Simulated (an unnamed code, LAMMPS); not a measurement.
# Glassy 50P2O5-25K2O-25CaO (mol %) (76 atoms): where an added charge goes

Aim: add and remove one electron in glassy 50P2O5-25K2O-25CaO (mol %) (76 atoms), with atoms held and relaxed, and read trapping energy and localisation.

Calculated with the unnamed code; Kohn-Sham DFT, LDA, PAW (set soft_2), plane waves.

**1. Starting point**

The cell holds 76 atoms: 16 P, 8 K, 4 Ca and 48 O. Cell: a = 10.507 Å, b = 10.507 Å, c = 10.507 Å, α = 90.0°, β = 90.0°, γ = 90.0°. 76 atoms (16 P, 8 K, 4 Ca, 48 O) placed at random at 2.56 g/cm³, melted at 4000 K for 10 ps at fixed volume with the Morse and Coulomb pair potential with partial charges (Pedone, Malavasi, Menziani, Cormack and Segre, J. Phys. Chem. B 110, 11780 (2006)). Quenched from 4000 K to 300 K at 8 K/ps and fixed volume, held 10 ps at zero pressure.

Limits known from the start: The quench rate of 8 K/ps far exceeds what a furnace or splat quench reaches, so expect more defects and frozen-in strain than in a real sample. The starting topology of bonds comes from the classical model, and needn't be the one that DFT or experiment would give. Sampling is at Γ alone, for a cell whose shortest periodic width is 11 Å.

**2. Single point at the start**

A single point comes first, to see the forces before anything moves.

The input, input.yaml:

```yaml
crystal:
  lattice:
    - [10.5067, 0.0, 0.0]
    - [0.0, 10.5067, 0.0]
    - [0.0, 0.0, 10.5067]
  atoms:
    - { symbol: P, position: [0.01812, 0.09703, 0.73289] }
    - { symbol: P, position: [0.9623, 0.89131, 0.17766] }
    - { symbol: P, position: [0.15937, 0.37071, 0.20692] }
    - { symbol: P, position: [0.84227, 0.46861, 0.94014] }
    - { symbol: P, position: [0.75974, 0.71395, 0.07112] }
    - { symbol: P, position: [0.38539, 0.76197, 0.31461] }
    - { symbol: P, position: [0.56437, 0.36607, 0.29768] }
    - { symbol: P, position: [0.5021, 0.29319, 0.82563] }
    - { symbol: P, position: [0.4421, 0.98136, 0.12569] }
    - { symbol: P, position: [0.31606, 0.34398, 0.44948] }
    - { symbol: P, position: [0.63102, 0.76216, 0.4793] }
    - { symbol: P, position: [0.66659, 0.04327, 0.56168] }
    - { symbol: P, position: [0.30485, 0.13908, 0.67241] }
    - { symbol: P, position: [0.08989, 0.51378, 0.78907] }
    - { symbol: P, position: [0.40986, 0.44365, 0.05809] }
    - { symbol: P, position: [0.87712, 0.22164, 0.5066] }
    - { symbol: K, position: [0.85175, 0.51062, 0.32194] }
    - { symbol: K, position: [0.86303, 0.74942, 0.69165] }
    - { symbol: K, position: [0.18082, 0.79842, 0.62795] }
    - { symbol: K, position: [0.39645, 0.60136, 0.71963] }
    - { symbol: K, position: [0.05306, 0.65646, 0.42735] }
    - { symbol: K, position: [0.54906, 0.81748, 0.83144] }
    - { symbol: K, position: [0.18246, 0.04154, 0.35613] }
    - { symbol: K, position: [0.1498, 0.07028, 0.00783] }
    - { symbol: Ca, position: [0.67202, 0.49298, 0.6155] }
    - { symbol: Ca, position: [0.74355, 0.05583, 0.93773] }
    - { symbol: Ca, position: [0.25381, 0.72244, 0.02779] }
    - { symbol: Ca, position: [0.87404, 0.20586, 0.17647] }
    - { symbol: O, position: [0.7799, 0.11427, 0.50251] }
    - { symbol: O, position: [0.96452, 0.92461, 0.31233] }
    - { symbol: O, position: [0.76264, 0.79328, 0.94786] }
    - { symbol: O, position: [0.6721, 0.27724, 0.27534] }
    - { symbol: O, position: [0.81248, 0.33814, 0.55696] }
    - { symbol: O, position: [0.44155, 0.31973, 0.37271] }
    - { symbol: O, position: [0.45705, 0.35076, 0.95005] }
    - { symbol: O, position: [0.27426, 0.403, 0.11203] }
    - { symbol: O, position: [0.75416, 0.47978, 0.82816] }
    - { symbol: O, position: [0.97501, 0.47414, 0.87804] }
    - { symbol: O, position: [0.6344, 0.69433, 0.12804] }
    - { symbol: O, position: [0.75204, 0.70959, 0.43175] }
    - { symbol: O, position: [0.35757, 0.65058, 0.23844] }
    - { symbol: O, position: [0.16583, 0.12839, 0.73053] }
    - { symbol: O, position: [0.30968, 0.47075, 0.51022] }
    - { symbol: O, position: [0.85625, 0.78392, 0.15663] }
    - { symbol: O, position: [0.40407, 0.56687, 0.99091] }
    - { symbol: O, position: [0.61221, 0.70629, 0.61252] }
    - { symbol: O, position: [0.57872, 0.99678, 0.08263] }
    - { symbol: O, position: [0.33451, 0.0032, 0.6359] }
    - { symbol: O, position: [0.51607, 0.39192, 0.72261] }
    - { symbol: O, position: [0.70869, 0.00563, 0.68923] }
    - { symbol: O, position: [0.39712, 0.20159, 0.77357] }
    - { symbol: O, position: [0.18452, 0.40796, 0.7956] }
    - { symbol: O, position: [0.91705, 0.00728, 0.10497] }
    - { symbol: O, position: [0.64492, 0.91219, 0.48642] }
    - { symbol: O, position: [0.08012, 0.49006, 0.21792] }
    - { symbol: O, position: [0.8293, 0.59492, 0.02431] }
    - { symbol: O, position: [0.61896, 0.21096, 0.85668] }
    - { symbol: O, position: [0.27348, 0.79544, 0.39487] }
    - { symbol: O, position: [0.42092, 0.87604, 0.22906] }
    - { symbol: O, position: [0.28937, 0.22735, 0.55048] }
    - { symbol: O, position: [0.38275, 0.10067, 0.17819] }
    - { symbol: O, position: [0.14925, 0.63017, 0.84963] }
    - { symbol: O, position: [0.95283, 0.15125, 0.84524] }
    - { symbol: O, position: [0.94868, 0.24346, 0.39027] }
    - { symbol: O, position: [0.01389, 0.95851, 0.71401] }
    - { symbol: O, position: [0.03437, 0.54869, 0.66201] }
    - { symbol: O, position: [0.81925, 0.36322, 0.034] }
    - { symbol: O, position: [0.0885, 0.25486, 0.1607] }
    - { symbol: O, position: [0.51242, 0.73752, 0.40362] }
    - { symbol: O, position: [0.22331, 0.33315, 0.33709] }
    - { symbol: O, position: [0.60988, 0.47053, 0.38909] }
    - { symbol: O, position: [0.5514, 0.13007, 0.55273] }
    - { symbol: O, position: [0.37167, 0.92959, 0.01115] }
    - { symbol: O, position: [0.08686, 0.84507, 0.12522] }
    - { symbol: O, position: [0.97017, 0.17483, 0.61038] }
    - { symbol: O, position: [0.50283, 0.41812, 0.17056] }
kpoints:
  mp_grid: { grid: [1, 1, 1] }
hamiltonian:
  xc: lda
scf:
  occupations: { method: gaussian, width: 0.025 }
output:
  forces: true
```

The run is started by

```bash
$ dft run input.yaml --threads 4 --pin off --max-ram 8192MiB --backend cpu --events-out ev --progress --plain --runs-dir out
```

Numbers of over 12 decimals in the logs are rounded to 6 here.

Output:

```text
[...]
Pseudopotentials: kind: paw
Pseudopotential: P, paw, valence charge 5, recommended cutoff 420 eV (normal), P.paw
Pseudopotential: K, paw, valence charge 9, recommended cutoff 420 eV (normal), K.paw
Pseudopotential: Ca, paw, valence charge 10, recommended cutoff 420 eV (normal), Ca.paw
Pseudopotential: O, paw, valence charge 6, recommended cutoff 420 eV (normal), O.paw
[...]
Crystal: 76 atoms, lattice volume = 1159.842 Å³
Basis set: ecut = 420 eV, 22743 PW (Γ)
Bands: 316, of which v1, the nominal top of the filled ones, is band 240 counted from 1 (239 counted from 0)
Symmetry: 1 space group operations
Space group: P1 (ITA 1), of the structure as read, at distance tolerance 1.1e-4 Å
k-points: 1
[...]
Initial density: superposition of atomic densities (neutral atoms: chi_scale 0, normalization atom), corrected by the library's trained network
Initial wavefunctions: pseudopotential atomic-orbital guess
[...]
SCF iter   1: F=—  HF=-57375.868658 eV  |F-HF|=—  |Δ(HF+E_count)|=         —  Δρ=1.20e-2  dr2=1.51e0  ethr=1.77e-3  ⟨swp⟩=9.0  Hψ=1848  notcnv=0  defer=51
preconditioner: auto → Resta (q_TF=auto, 2.355 Å⁻¹)  ε∞=3.2  [insulator: Δε(μ)=2.838 eV  Ē_g=15.710 eV  σ=0.025 eV  W_gap=1.00  n_scr=250 (ndim 8)  ℏωp=23.3 eV  f_vac=0.162  D(μ)=0.00/eV (n_scr^D=0)  ε∞_Penn≈3.2]
SCF iter   2: F=—  HF=-57375.461071 eV  |F-HF|=—  |Δ(HF+E_count)|=   4.08e-1  Δρ=4.04e-3  dr2=1.30e-1  ethr=3.14e-4  ⟨swp⟩=3.0  Hψ=553  notcnv=0  defer=71
SCF iter   3: F=—  HF=-57375.428270 eV  |F-HF|=—  |Δ(HF+E_count)|=   3.28e-2  Δρ=1.92e-3  dr2=4.51e-2  ethr=2.70e-5  ⟨swp⟩=3.0  Hψ=457  notcnv=0  defer=33
automatic band count: iteration 3 solves 278 bands in place of 316: the levels show a gap, and the empty bands left out lie too high to hold charge; the band table lists the bands solved (type scf.n_extra_bands for more)
SCF iter   4: F=—  HF=-57375.416158 eV  |F-HF|=—  |Δ(HF+E_count)|=   1.21e-2  Δρ=8.71e-4  dr2=8.21e-3  ethr=9.39e-6  ⟨swp⟩=3.0  Hψ=431  notcnv=0  defer=33
SCF iter   5: F=—  HF=-57375.414424 eV  |F-HF|=—  |Δ(HF+E_count)|=   1.73e-3  Δρ=2.49e-4  dr2=8.03e-4  ethr=1.71e-6  ⟨swp⟩=3.0  Hψ=481  notcnv=0  defer=33
[...]
SCF iter   9: F=—  HF=-57375.416209 eV  |F-HF|=—  |Δ(HF+E_count)|=   3.44e-7  Δρ=7.43e-6  dr2=5.66e-7  ethr=5.37e-10  ⟨swp⟩=3.0  Hψ=567  notcnv=0  defer=33
SCF iter  10: F=-57375.416209 eV  HF=-57375.416209 eV  |F-HF|=1.54e-8  |Δ(HF+E_count)|=   1.56e-8  Δρ=2.27e-6  dr2=6.85e-8  ethr=2.08e-11  ⟨swp⟩=4.0  Hψ=1199  notcnv=0
SCF 1 converged in 10 iterations: F = -57375.416209 eV  dr2 = 6.85e-8
[...]
SCF converged after 10 iterations
Free energy (F): -57375.416209 eV
Harris-Foulkes:  -57375.416209 eV  (|F-HF|=1.54e-8)
Internal energy: -57375.416209 eV  (E = F + TS)
E sigma→0 (E₀):  -57375.416209 eV
Fermi energy:    5.077412 eV
--- Per-component energies (eV) ---
[...]
Σ components = -57375.416209   (vs F -57375.416209, Δ=0.00e0)
--- Forces (eV/Å), atoms counted from 1 ---
  atom   1  P     -1.63867779     1.06882640    -0.99621421
  atom   2  P     -0.46508685    -0.38709024    -0.90881340
  atom   3  P     -2.57068756     1.03207258    -1.22711616
  atom   4  P     -1.68108519     0.22719676    -1.05290651
[...]
atom  76  O     -0.39535309     0.50367378    -1.37914574
  max |Σ_I F_I| component: 2.82e-5 eV/Å
```

It took 5.8 s on 4 threads of Intel Xeon 6975P-C (Granite Rapids), shared host; peak memory 1.3 GiB.

In the SCF lines HF is the Harris–Foulkes energy and dr2 the Hartree energy of the density residual, in eV; the loop may stop once dr2 is under the threshold and the program's other checks hold. Hψ counts applications of the Hamiltonian.

The r.m.s. force at the start is 1.3 eV/Å.

**3. Relaxation**

With the cell held, the atoms are moved downhill towards a nearby minimum.

The input, input.yaml:

```yaml
crystal:
  lattice:
    - [10.5067, 0.0, 0.0]
    - [0.0, 10.5067, 0.0]
    - [0.0, 0.0, 10.5067]
  atoms:
    [... the 76 atom lines of step 2 ...]
kpoints:
  mp_grid: { grid: [1, 1, 1] }
hamiltonian:
  xc: lda
scf:
  occupations: { method: gaussian, width: 0.025 }
output:
  forces: true
relax:
  f_tol: 0.05
  max_steps: 120
```

Output:

```text
[...]
Crystal: 76 atoms, lattice volume = 1159.842 Å³
Basis set: ecut = 420 eV, 22743 PW (Γ)
Bands: 316, of which v1, the nominal top of the filled ones, is band 240 counted from 1 (239 counted from 0)
Symmetry: 1 space group operations
[...]
k-points: 1
[...]
SCF iter   1: F=—  HF=-57375.868658 eV  |F-HF|=—  |Δ(HF+E_count)|=         —  Δρ=1.20e-2  dr2=1.51e0  ethr=1.77e-3  ⟨swp⟩=9.0  Hψ=1848  notcnv=0  defer=51
[...]
SCF iter   6: F=—  HF=-57375.416256 eV  |F-HF|=—  |Δ(HF+E_count)|=   4.93e-5  Δρ=1.68e-4  dr2=2.70e-4  ethr=1.64e-7  ⟨swp⟩=3.0  Hψ=458  notcnv=0  defer=71
SCF iter   7: F=-57375.416202 eV  HF=-57375.416207 eV  |F-HF|=5.60e-6  |Δ(HF+E_count)|=   4.89e-5  Δρ=4.59e-5  dr2=1.96e-5  ethr=1.30e-8  ⟨swp⟩=4.0  Hψ=1182  notcnv=0
SCF 1 converged in 7 iterations: F = -57375.416202 eV  dr2 = 1.96e-5
[...]
relax step   1: F+E_penalty+E_count = -57375.41620182 eV  Δ(F+E_penalty+E_count) = +0.000e0 eV  max|allowed force component| = 5.316e0 eV/Å  Δτ_max = 0.0000 Å  (7 SCF iters, dr2 threshold 6.25e-5 eV, accepted)
[...]
relax step   2: F+E_penalty+E_count = -57378.91366158 eV  Δ(F+E_penalty+E_count) = -3.497e0 eV  max|allowed force component| = 3.813e0 eV/Å  Δτ_max = 0.1967 Å  (7 SCF iters, dr2 threshold 1.00e-4 eV, accepted)
[...]
relax step   3: F+E_penalty+E_count = -57381.63772971 eV  Δ(F+E_penalty+E_count) = -2.724e0 eV  max|allowed force component| = 1.455e0 eV/Å  Δτ_max = 0.1949 Å  (7 SCF iters, dr2 threshold 1.00e-4 eV, accepted)
relax step   4: F+E_penalty+E_count = -57382.59429499 eV  Δ(F+E_penalty+E_count) = -9.566e-1 eV  max|allowed force component| = 1.237e0 eV/Å  Δτ_max = 0.1958 Å  (7 SCF iters, dr2 threshold 1.00e-4 eV, accepted)
relax step   5: F+E_penalty+E_count = -57383.27212972 eV  Δ(F+E_penalty+E_count) = -6.778e-1 eV  max|allowed force component| = 8.830e-1 eV/Å  Δτ_max = 0.1919 Å  (6 SCF iters, dr2 threshold 1.00e-4 eV, accepted)
relax step   6: F+E_penalty+E_count = -57383.79692887 eV  Δ(F+E_penalty+E_count) = -5.248e-1 eV  max|allowed force component| = 6.937e-1 eV/Å  Δτ_max = 0.2000 Å  (7 SCF iters, dr2 threshold 1.00e-4 eV, accepted)
relax step   7: F+E_penalty+E_count = -57384.22190877 eV  Δ(F+E_penalty+E_count) = -4.250e-1 eV  max|allowed force component| = 4.596e-1 eV/Å  Δτ_max = 0.1949 Å  (7 SCF iters, dr2 threshold 1.00e-4 eV, accepted)
relax step   8: F+E_penalty+E_count = -57384.51271413 eV  Δ(F+E_penalty+E_count) = -2.908e-1 eV  max|allowed force component| = 4.750e-1 eV/Å  Δτ_max = 0.2000 Å  (7 SCF iters, dr2 threshold 9.28e-5 eV, accepted)
relax step   9: F+E_penalty+E_count = -57384.71191270 eV  Δ(F+E_penalty+E_count) = -1.992e-1 eV  max|allowed force component| = 3.985e-1 eV/Å  Δτ_max = 0.1940 Å  (7 SCF iters, dr2 threshold 9.91e-5 eV, accepted)
relax step  10: F+E_penalty+E_count = -57384.86403621 eV  Δ(F+E_penalty+E_count) = -1.521e-1 eV  max|allowed force component| = 3.702e-1 eV/Å  Δτ_max = 0.1959 Å  (7 SCF iters, dr2 threshold 1.00e-4 eV, accepted)
relax step  11: F+E_penalty+E_count = -57385.01670990 eV  Δ(F+E_penalty+E_count) = -1.527e-1 eV  max|allowed force component| = 5.035e-1 eV/Å  Δτ_max = 0.1946 Å  (7 SCF iters, dr2 threshold 9.65e-5 eV, accepted)
relax step  12: F+E_penalty+E_count = -57385.19809792 eV  Δ(F+E_penalty+E_count) = -1.814e-1 eV  max|allowed force component| = 5.670e-1 eV/Å  Δτ_max = 0.1952 Å  (6 SCF iters, dr2 threshold 1.00e-4 eV, accepted)
relax step  13: F+E_penalty+E_count = -57385.39210562 eV  Δ(F+E_penalty+E_count) = -1.940e-1 eV  max|allowed force component| = 5.638e-1 eV/Å  Δτ_max = 0.1960 Å  (6 SCF iters, dr2 threshold 1.00e-4 eV, accepted)
relax step  14: F+E_penalty+E_count = -57385.54562007 eV  Δ(F+E_penalty+E_count) = -1.535e-1 eV  max|allowed force component| = 4.027e-1 eV/Å  Δτ_max = 0.1991 Å  (6 SCF iters, dr2 threshold 1.00e-4 eV, accepted)
relax step  15: F+E_penalty+E_count = -57385.64311678 eV  Δ(F+E_penalty+E_count) = -9.750e-2 eV  max|allowed force component| = 4.816e-1 eV/Å  Δτ_max = 0.2000 Å  (7 SCF iters, dr2 threshold 8.28e-5 eV, accepted)
relax step  16: F+E_penalty+E_count = -57385.71360124 eV  Δ(F+E_penalty+E_count) = -7.048e-2 eV  max|allowed force component| = 3.592e-1 eV/Å  Δτ_max = 0.1782 Å  (6 SCF iters, dr2 threshold 1.00e-4 eV, accepted)
relax step  17: F+E_penalty+E_count = -57385.77509207 eV  Δ(F+E_penalty+E_count) = -6.149e-2 eV  max|allowed force component| = 2.715e-1 eV/Å  Δτ_max = 0.1644 Å  (6 SCF iters, dr2 threshold 7.18e-5 eV, accepted)
relax step  18: F+E_penalty+E_count = -57385.82108305 eV  Δ(F+E_penalty+E_count) = -4.599e-2 eV  max|allowed force component| = 2.909e-1 eV/Å  Δτ_max = 0.1969 Å  (7 SCF iters, dr2 threshold 4.10e-5 eV, accepted)
relax step  19: F+E_penalty+E_count = -57385.84963823 eV  Δ(F+E_penalty+E_count) = -2.856e-2 eV  max|allowed force component| = 1.758e-1 eV/Å  Δτ_max = 0.1937 Å  (7 SCF iters, dr2 threshold 4.83e-5 eV, accepted)
relax step  20: F+E_penalty+E_count = -57385.86327283 eV  Δ(F+E_penalty+E_count) = -1.363e-2 eV  max|allowed force component| = 3.848e-1 eV/Å  Δτ_max = 0.2000 Å  (7 SCF iters, dr2 threshold 1.13e-5 eV, accepted)
relax step  21: F+E_penalty+E_count = -57385.88774712 eV  Δ(F+E_penalty+E_count) = -2.447e-2 eV  max|allowed force component| = 1.395e-1 eV/Å  Δτ_max = 0.1148 Å  (6 SCF iters, dr2 threshold 5.41e-5 eV, accepted)
relax step  22: F+E_penalty+E_count = -57385.89384828 eV  Δ(F+E_penalty+E_count) = -6.101e-3 eV  max|allowed force component| = 7.483e-2 eV/Å  Δτ_max = 0.0627 Å  (7 SCF iters, dr2 threshold 2.56e-6 eV, accepted)
relax step  23: F+E_penalty+E_count = -57385.90232389 eV  Δ(F+E_penalty+E_count) = -8.476e-3 eV  max|allowed force component| = 7.351e-2 eV/Å  Δτ_max = 0.0372 Å  (8 SCF iters, accepted)
relax step  24: F+E_penalty+E_count = -57385.91401166 eV  Δ(F+E_penalty+E_count) = -1.169e-2 eV  max|allowed force component| = 1.430e-1 eV/Å  Δτ_max = 0.0994 Å  (9 SCF iters, accepted)
relax step  25: F+E_penalty+E_count = -57385.92086561 eV  Δ(F+E_penalty+E_count) = -6.854e-3 eV  max|allowed force component| = 1.439e-1 eV/Å  Δτ_max = 0.0655 Å  (6 SCF iters, dr2 threshold 1.97e-5 eV, accepted)
relax step  26: F+E_penalty+E_count = -57385.93057620 eV  Δ(F+E_penalty+E_count) = -9.711e-3 eV  max|allowed force component| = 1.460e-1 eV/Å  Δτ_max = 0.0917 Å  (6 SCF iters, dr2 threshold 2.07e-5 eV, accepted)
[...]
relax step  31: F+E_penalty+E_count = -57385.95406324 eV  Δ(F+E_penalty+E_count) = -3.710e-3 eV  max|allowed force component| = 6.831e-2 eV/Å  Δτ_max = 0.0238 Å  (6 SCF iters, dr2 threshold 4.43e-6 eV, accepted)
relax step  32: F+E_penalty+E_count = -57385.95716866 eV  Δ(F+E_penalty+E_count) = -3.105e-3 eV  max|allowed force component| = 6.103e-2 eV/Å  Δτ_max = 0.0481 Å  (7 SCF iters, dr2 threshold 3.67e-6 eV, accepted)
relax step  33: F+E_penalty+E_count = -57385.95962756 eV  Δ(F+E_penalty+E_count) = -2.459e-3 eV  max|allowed force component| = 5.551e-2 eV/Å  Δτ_max = 0.0495 Å  (7 SCF iters, dr2 threshold 2.97e-6 eV, accepted)
relax step  34: F+E_penalty+E_count = -57385.96242250 eV  Δ(F+E_penalty+E_count) = -2.795e-3 eV  max|allowed force component| = 9.464e-2 eV/Å  Δτ_max = 0.0568 Å  (9 SCF iters, accepted)
relax step  35: F+E_penalty+E_count = -57385.96533816 eV  Δ(F+E_penalty+E_count) = -2.916e-3 eV  max|allowed force component| = 1.367e-1 eV/Å  Δτ_max = 0.0434 Å  (6 SCF iters, dr2 threshold 7.41e-6 eV, accepted)
relax step  36: F+E_penalty+E_count = -57385.96784860 eV  Δ(F+E_penalty+E_count) = -2.510e-3 eV  max|allowed force component| = 1.089e-1 eV/Å  Δτ_max = 0.0409 Å  (5 SCF iters, dr2 threshold 1.87e-5 eV, accepted)
relax step  37: F+E_penalty+E_count = -57385.96993830 eV  Δ(F+E_penalty+E_count) = -2.090e-3 eV  max|allowed force component| = 1.146e-1 eV/Å  Δτ_max = 0.0333 Å  (6 SCF iters, dr2 threshold 7.54e-6 eV, accepted)
relax step  38: F+E_penalty+E_count = -57385.97239135 eV  Δ(F+E_penalty+E_count) = -2.453e-3 eV  max|allowed force component| = 9.439e-2 eV/Å  Δτ_max = 0.0320 Å  (6 SCF iters, dr2 threshold 8.34e-6 eV, accepted)
relax step  39: F+E_penalty+E_count = -57385.97409769 eV  Δ(F+E_penalty+E_count) = -1.706e-3 eV  max|allowed force component| = 5.240e-2 eV/Å  Δτ_max = 0.0593 Å  (7 SCF iters, dr2 threshold 6.05e-6 eV, accepted)
[...]
relax step  40: F+E_penalty+E_count = -57385.97484809 eV  Δ(F+E_penalty+E_count) = -7.504e-4 eV  max|allowed force component| = 3.810e-2 eV/Å  Δτ_max = 0.0157 Å  (7 SCF iters, accepted)
SCF converged after 7 iterations
Free energy (F): -57385.974848 eV
[...]
Internal energy: -57385.974848 eV  (E = F + TS)
E sigma→0 (E₀):  -57385.974848 eV
Fermi energy:    5.221028 eV
[...]
Σ components = -57385.974848   (vs F -57385.974848, Δ=0.00e0)
--- Forces (eV/Å), atoms counted from 1 ---
  atom   1  P      0.02796780     0.01806228     0.01332484
  atom   2  P     -0.02546248    -0.01734647     0.01216055
  atom   3  P      0.01209215     0.00962682     0.00995464
  atom   4  P      0.00810049     0.01694395    -0.00911118
[...]
atom  76  O      0.00522368    -0.01905389    -0.00859719
  max |Σ_I F_I| component: 2.22e-4 eV/Å
--- Relaxed structure (40 steps of the walk, 40 accepted, 0 SCFs on fresh bases) ---
  F+E_penalty+E_count = -57385.97484809 eV   max|allowed force component| = 3.810e-2 eV/Å
  atoms:
    - { symbol: P, position: [0.027836, 0.103496, 0.699128] }
    - { symbol: P, position: [0.960154, 0.891450, 0.156661] }
    - { symbol: P, position: [0.186707, 0.378465, 0.236164] }
    - { symbol: P, position: [0.884202, 0.471836, 0.899458] }
[...]
- { symbol: O, position: [0.513501, 0.438063, 0.183536] }
```

It took 2.5 min on 4 threads; peak memory 1.3 GiB.

The relaxation converged after 40 steps, 10.6 eV below its start, with a largest force component of 0.038 eV/Å.

(Continued in part 2 of 4.)

[Logs are printed without paths, hosts, clocks, repeated set-up lines and the standing remarks that a program may print on its own settings, such as how far it seeks lower states.]

[Hosts, paths, dates, database ids (printed as entryN), source tags and the programs' standing remarks are cut or masked in the printed files.]
